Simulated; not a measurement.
# FePt (Tetraferroplatinum): parallel and opposed starts, part 2 of 2

Aim: find out whether FePt (Tetraferroplatinum) carries moments, and which collinear order costs least.

Plane-wave spin-polarised DFT; first run at PBEsol; each input names its own settings.

So far, largest site moment (μB): step 2 (order 1, typed as ferro +) 2.95; step 3 (start 2: antiferro q=(1/2,1/2,1/2) +−) 2.90; step 4 (order 3, typed as antiferro q=(0,1/2,1/2) +−) 2.90.

## 5. Order 4, typed as antiferro q=(1/2,1/2,0) +−

Level of this step: PBEsol; plane-wave spin-polarised DFT, collinear, default PAW files, self-consistent single point.

The density is converged from the given moments; the state reached depends on that start.

This order needs a doubled cell of 4 atoms.

This run holds the same structure in another cell (a 2.724 → 5.447 Å, b 5.447 → 3.852 Å, c 4.610 → 3.720 Å, α 53.8 → 90.0°, γ 90.0 → 45.0°).

The input, input.yaml:

```yaml
crystal:
  lattice:
    - [5.447, 0.0, 0.0]
    - [2.7235, 2.7235, 0.0]
    - [0.0, 0.0, 3.72]
  atoms:
    - { symbol: Fe, position: [0.0, 0.0, 0.0], spin: 2.8 }
    - { symbol: Fe, position: [0.5, 0.0, 0.0], spin: -2.8 }
    - { symbol: Pt, position: [0.0, 0.5, 0.5] }
    - { symbol: Pt, position: [0.5, 0.5, 0.5] }
magnetization:
  spin_polarized: true
kpoints:
  mp_grid: { grid: [6, 12, 10] }
hamiltonian:
  xc: pbesol
scf:
  occupations: { method: fermi_dirac, width: 0.1 }
  lower_state_search: "off"
checkpoint:
  write: ground.run
  compress: false
  write_wavefunctions: false
  write_every: 100000
```

Started as:

```
> dft run input.yaml --threads 4 --pin off --max-ram 8192MiB --backend cpu --events-out ev --progress --plain --runs-dir out
```

Numbers of over 12 decimals in the logs are rounded to 6 here.

What it wrote:

```text
[...]
Crystal: 4 atoms, lattice volume = 55.186 Å³
Basis set: ecut = 420 eV, 1077 PW (Γ)
Bands: 45, of which v1, the nominal top of the filled ones, is band 34 counted from 1 (33 counted from 0)
Symmetry: 16 space group operations
[...]
k-points: 96 of 720
[...]
Starting moments: Σ|m| = 5.6 μB on 2 of 4 sites
[...]
Absolute magnetization: 5.6549 μB (∫|ρ↑−ρ↓|, with the PAW one-centre terms)
[...]
Per-site moments (μB) at R_I (Å): [(2.714499, 1.104416), (-2.714499, 1.104416), (-2.4398233474244406e-16, 1.104416), (2.4398233474244406e-16, 1.104416)]
Free energy (F): -33665.645732 eV
[...]
Internal energy: -33665.401303 eV  (E = F + TS)
E sigma→0 (E₀):  -33665.523517 eV
Entropy (-TS):   -0.244428 eV (-61.107 meV/atom)
Fermi energy:    20.711472 eV
[...]
[key lines of the parts left out:]
SCF converged after 19 iterations
Magnetization: 0.0000 μB (34.0000 up, 34.0000 down)
```

The job ended after 3.4 s (4 threads of AMD EPYC 9R14 (Zen 4), shared host; peak memory 0.66 GiB; 13 s of CPU time).

The run ends antiferromagnetic, with moments up to 2.71 μB, 126 meV an atom above the first run in free energy.

## 6. Order 5, typed as antiferro q=(0,0,1/2) +−

The cell is doubled to 4 atoms to hold this order.

This run holds the same structure in another cell (a 5.447 → 2.724 Å, b 3.852 → 2.724 Å, c 3.720 → 7.440 Å, γ 45.0 → 90.0°).

input.yaml, the sections that differ from step 5:

```yaml
crystal:
  lattice:
    - [2.7235, 0.0, 0.0]
    - [0.0, 2.7235, 0.0]
    - [0.0, 0.0, 7.44]
  atoms:
    - { symbol: Fe, position: [0.0, 0.0, 0.0], spin: 2.8 }
    - { symbol: Fe, position: [0.0, 0.0, 0.5], spin: -2.8 }
    - { symbol: Pt, position: [0.5, 0.5, 0.25] }
    - { symbol: Pt, position: [0.5, 0.5, 0.75] }
kpoints:
  mp_grid: { grid: [12, 12, 5] }
# magnetization, hamiltonian, scf, checkpoint: as in step 5
```

What it wrote:

```text
[...]
Crystal: 4 atoms, lattice volume = 55.186 Å³
Basis set: ecut = 420 eV, 1093 PW (Γ)
Bands: 45, of which v1, the nominal top of the filled ones, is band 34 counted from 1 (33 counted from 0)
Symmetry: 16 space group operations
[...]
k-points: 84 of 720
[...]
Starting moments: Σ|m| = 5.6 μB on 2 of 4 sites
[...]
Absolute magnetization: 6.2390 μB (∫|ρ↑−ρ↓|, with the PAW one-centre terms)
[...]
Per-site moments (μB) at R_I (Å): [(2.931372, 1.104416), (-2.931372, 1.104416), (6.817633489573837e-16, 1.104416), (-6.830621467147398e-16, 1.104416)]
Free energy (F): -33666.165833 eV
[...]
Internal energy: -33666.048273 eV  (E = F + TS)
E sigma→0 (E₀):  -33666.107053 eV
Entropy (-TS):   -0.117560 eV (-29.390 meV/atom)
Fermi energy:    20.462685 eV
[...]
[key lines of the parts left out:]
SCF converged after 17 iterations
Magnetization: 0.0000 μB (34.0000 up, 34.0000 down)
```

Run time: 2.6 s. Hardware: 4 threads; peak memory 0.64 GiB; 9.3 s of CPU time.

The run ends antiferromagnetic, with moments up to 2.93 μB, 3.96 meV an atom below the first run in free energy.

## 7. Run 6 (antiferro q=(0,1/2,0) +−)

The cell is doubled to 4 atoms to hold this order.

This run holds the same structure in another cell (b 2.724 → 5.447 Å, c 7.440 → 3.720 Å).

input.yaml, the sections that differ from step 6:

```yaml
crystal:
  lattice:
    - [2.7235, 0.0, 0.0]
    - [0.0, 5.447, 0.0]
    - [0.0, 0.0, 3.72]
  atoms:
    - { symbol: Fe, position: [0.0, 0.0, 0.0], spin: 2.8 }
    - { symbol: Fe, position: [0.0, 0.5, 0.0], spin: -2.8 }
    - { symbol: Pt, position: [0.5, 0.25, 0.5] }
    - { symbol: Pt, position: [0.5, 0.75, 0.5] }
kpoints:
  mp_grid: { grid: [12, 6, 10] }
# magnetization, hamiltonian, scf, checkpoint: as in step 6
```

What it wrote:

```text
[...]
Crystal: 4 atoms, lattice volume = 55.186 Å³
Basis set: ecut = 420 eV, 1083 PW (Γ)
Bands: 45, of which v1, the nominal top of the filled ones, is band 34 counted from 1 (33 counted from 0)
Symmetry: 8 space group operations
[...]
k-points: 168 of 720
[...]
Starting moments: Σ|m| = 5.6 μB on 2 of 4 sites
[...]
Absolute magnetization: 6.1471 μB (∫|ρ↑−ρ↓|, with the PAW one-centre terms)
[...]
Per-site moments (μB) at R_I (Å): [(2.894750, 1.104416), (-2.894750, 1.104416), (1.535497202461143e-16, 1.104416), (-1.4303656288409515e-16, 1.104416)]
Free energy (F): -33666.136398 eV
[...]
Internal energy: -33666.008497 eV  (E = F + TS)
E sigma→0 (E₀):  -33666.072448 eV
Entropy (-TS):   -0.127900 eV (-31.975 meV/atom)
Fermi energy:    20.579820 eV
[...]
[key lines of the parts left out:]
SCF converged after 21 iterations
Magnetization: 0.0000 μB (34.0000 up, 34.0000 down)
```

The job ended after 5.7 s (4 threads; peak memory 0.81 GiB).

The run ends antiferromagnetic, with moments up to 2.89 μB, 3.40 meV an atom above the first run in free energy.

## 8. Ranking

Lowest of the starts tried; no proof of the ground state. Ranking, by row:

```
                 typed order        final state  order kept  energy over the lowest (meV an atom)  energy (meV a magnetic atom)  largest moment (μB)  net moment (μB a cell)  atoms
    antiferro q=(0,0,1/2) +-  antiferromagnetic         yes                                     0                             0                2.931                       0      4
                     ferro +      ferromagnetic         yes                                 3.962                         7.924                2.951                   3.292      2
    antiferro q=(0,1/2,0) +-  antiferromagnetic         yes                                 7.359                         14.72                2.895                       0      4
antiferro q=(1/2,1/2,1/2) +-  antiferromagnetic         yes                                 23.62                         47.25                2.905                       0      4
  antiferro q=(0,1/2,1/2) +-  antiferromagnetic         yes                                  95.4                         190.8                  2.9                       0      4
  antiferro q=(1/2,1/2,0) +-  antiferromagnetic         yes                                   130                         260.1                2.715                       0      4
```

## 9. What came out

| Property | Result |
| --- | --- |
| lowest state found | antiferromagnetic (typed antiferro q=(0,0,1/2) +−) |
| largest site moment in that state | 2.93 μB |
| net moment a cell in that state | 0 μB |
| next state | ferromagnetic, 7.92 meV a magnetic atom higher |

In words: Of the runs that finished, the antiferromagnetic state from the start «antiferro q=(0,0,1/2) +−» lies lowest, with moments up to 2.93 μB, 7.9 meV a magnetic atom below the next, a ferromagnetic state. These are free energies at a smearing of 0.1 eV; extrapolated to zero width the step to the next state is 2.66 meV a magnetic atom.

To bear in mind: The k meshes of the cells are not all equivalent, which blurs small differences. Only free energies at a smearing of 0.1 eV are compared; with states at the Fermi level the differences shift at zero width. Only 6 distinct collinear end states were compared; further patterns, canted and longer-period orders are not in the ranking. The cell is a database entry; whether it is the phase that this substance takes at low temperature was not checked, so the results belong to this structure alone. The program's own search for lower states was off in the run that this rests on.

[Logs and program files are shortened in this print: banners, set-up blocks, solver, clock and traceback lines can be left out without a mark of their own.]

[Logs are printed without paths, hosts, clocks, repeated set-up lines and the standing remarks that a program may print on its own settings, such as how far it seeks lower states.]

[Hosts, paths, dates, database ids (printed as entryN), source tags and the programs' standing remarks are cut or masked in the printed files.]

[Where a cell is said to come from a database of computed structures, the database is the Materials Project.]
